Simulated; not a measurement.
# NiSe (Sederholmite, P6_3/mmc): vibrational entropy S against temperature, fitted and tested on a withheld row

System: NiSe (Sederholmite, P6_3/mmc), 2 Ni and 2 Se in the cell. Cell as run: a = 3.651, b = 3.651, c = 5.098 Å, angles 90.0, 90.0, 120.0°, 4 atoms. From the study “NiSe (Sederholmite, P6_3/mmc): from the cell to its phonons”.

Method: DFT PBEsol, scalar-relativistic, plane waves, PAW; PAW set soft_1. Settings shared by all rows: cutoff 420 eV, 15×15×8 k-mesh, 3×3×2 q-mesh, Methfessel-Paxton occupations, smearing width 0.2 eV, PAW set soft 1. This run has no spin polarisation, although Ni can carry a moment. The program's warnings: phonon interpolation lacks quadrupole term. The phonon runs are without spin polarisation, although Ni often carries a moment. A phonon run warned that its eigensolver left some bands unconverged in a pass. These are harmonic frequencies at zero temperature: anharmonic shifts, linewidths and thermal expansion are left out.

Harmonic thermodynamic functions per atom, from the density of states. Interpolated from a 3×3×2 q mesh.

Results; the value marked ? is withheld:

```csv
temperature (K),vibrational entropy S (J/mol-atom/K)
0,0.00
50,3.72
100,12.68
200,26.84
300,36.30
400,43.24
500,48.69
600,53.18
700,56.98
800,60.29
900,63.21
1000,?
```

**Question.** Fit the rows given and predict the vibrational entropy S at temperature = 1000 K.

**Law.** At high temperature the harmonic entropy is S = 3R [ln(T/θ₀) + 1] + b/T², with kθ₀ the geometric mean of ħω, so S − 3R ln T is a straight line in 1/T² (3R = 24.943 J/(mol K), T in K). Only rows from 300 K up are used. In symbols, S − 3R ln T = c0 + c1 (10⁴/T²), with vibrational entropy S in J/mol-atom/K.

**Fit.** Least squares on 7 rows: the means are 0.0413953 for 10⁴/T² and -106.317 for S − 3R ln T; the sums about the means are Sxx = 0.00744136 and Sxy = 0.0372025. So c1 = Sxy/Sxx = 4.9994 and c0 = -106.317 − c1 × 0.0413953 = -106.524.

```
temperature (K)    10⁴/T²  S − 3R ln T  computed     fit  computed − fit
            300   0.11111    -105.9717     36.30  36.303          -0.003
            400    0.0625    -106.2075     43.24  43.236           0.004
            500      0.04    -106.3235     48.69  48.689           0.001
            600  0.027778    -106.3812     53.18  53.176           0.004
            700  0.020408    -106.4262     56.98  56.984          -0.004
            800  0.015625    -106.4469     60.29  60.291          -0.001
            900  0.012346    -106.4649     63.21  63.213          -0.003
```

The intercept is 3R (1 − ln θ₀), so θ₀ = exp(1 − c0/3R) = 195 K, or 135 cm⁻¹.

**Prediction.** At temperature = 1000 K, 10⁴/T² = 0.01, the fit gives S − 3R ln T = -106.4740, so the law predicts 65.829 J/mol-atom/K. The computed value is 65.83 J/mol-atom/K, within one unit of its last digit of the prediction. The row lies beyond the fitted rows, so this is an extrapolation.

Cost of the run (DFPT phonons, PBEsol, NiSe, 4 atoms, k-mesh 15×15×8, cutoff 420 eV, q-mesh 3×3×2): 11 s of wall time on 1 × NVIDIA GB200 (shared by up to 2 runs) with 16 threads of Arm Neoverse V2, shared host.

[Logs are printed without paths, hosts, clocks, repeated set-up lines and the standing remarks that a program may print on its own settings, such as how far it seeks lower states.]

[Hosts, paths, dates, database ids (printed as entryN), source tags and the programs' standing remarks are cut or masked in the printed files.]
